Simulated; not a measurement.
System: NiO (R-3m), space group R-3m.

It takes space group R-3m (No. 166, trigonal). The conventional cell has a = 2.886 Å, b = 2.886 Å, c = 6.972 Å, α = 90.00°, β = 90.00°, γ = 120.00°. Ni has 6 O at 2.03 Å nearest. O has 6 Ni at 2.03 Å nearest. Farther neighbours and most contacts between anions are not listed.

```cif
data_structure
_symmetry_space_group_name_H-M 'P 1'
_symmetry_Int_Tables_number 1
_cell_length_a 2.8858
_cell_length_b 2.8858
_cell_length_c 4.9376
_cell_angle_alpha 90.000
_cell_angle_beta 73.009
_cell_angle_gamma 60.000
_cell_volume 33.52
loop_
_atom_site_label
_atom_site_type_symbol
_atom_site_fract_x
_atom_site_fract_y
_atom_site_fract_z
_atom_site_occupancy
Ni1 Ni 0.00000 0.50000 0.50000 1
Ni2 Ni 0.00000 0.00000 0.00000 1
O3 O 0.50000 0.25000 0.75000 1
O4 O 0.50000 0.75000 0.25000 1
```

Method: DFT LDA, scalar-relativistic, plane waves, PAW; PAW set soft_1. Settings: cutoff 420 eV, 12×12×12 k-mesh, Gaussian occupations, smearing width 0.02 eV, collinear spin, PAW set soft 1, starting moments -1.25 1.25 0 0 μB. The run is spin-polarised. With the field response the log warns that the k mesh is coarse for the force constants too, so the frequencies may not be converged. The magnetic order is imposed (antiferromagnetic, q = (0.5, 0.5, 0.5), in the reciprocal basis of the primitive cell) and the runs use its cell of 4 atoms, a multiple of the chemical cell, so that Γ here also holds zone-boundary modes of the chemical cell; it can lower the symmetry of the database entry. The magnetic state is the one that the run reached from its starting moments; a lower one was not ruled out. The PAW files were made for PBE and serve the other functionals too.

Give the Born charge (rows field, columns displacement) at this level of theory.

Neutrality makes the Born charges add up to zero. The most electronegative element, O, alone carries negative charge. Symmetry leaves 2 kinds of site among the 4 atoms, and equivalent atoms share their principal values. Mean Born charge (rows field, columns displacement): Ni1 2.30, O3 -2.30 e.

Born charge (rows field, columns displacement) (e), principal values of the symmetric part by kind of site:

| atom | atoms with these values | low | middle | high | mean |
| --- | --- | --- | --- | --- | --- |
| Ni1 | 2 | 2.10 | 2.10 | 2.71 | 2.30 |
| O3 | 2 | -2.71 | -2.10 | -2.10 | -2.30 |

In full for Ni1:

```
2.30 0.21 0.21
0.21 2.30 0.21
0.21 0.21 2.30
```

Run time: 8 min on 4 threads of Arm Neoverse V1, shared host (DFPT phonons, LDA, spin-polarised, NiO, 4 atoms, k-mesh 12×12×12, cutoff 420 eV).

[Logs are printed without paths, hosts, clocks, repeated set-up lines and the standing remarks that a program may print on its own settings, such as how far it seeks lower states.]

[Hosts, paths, dates, database ids (printed as entryN), source tags and the programs' standing remarks are cut or masked in the printed files.]
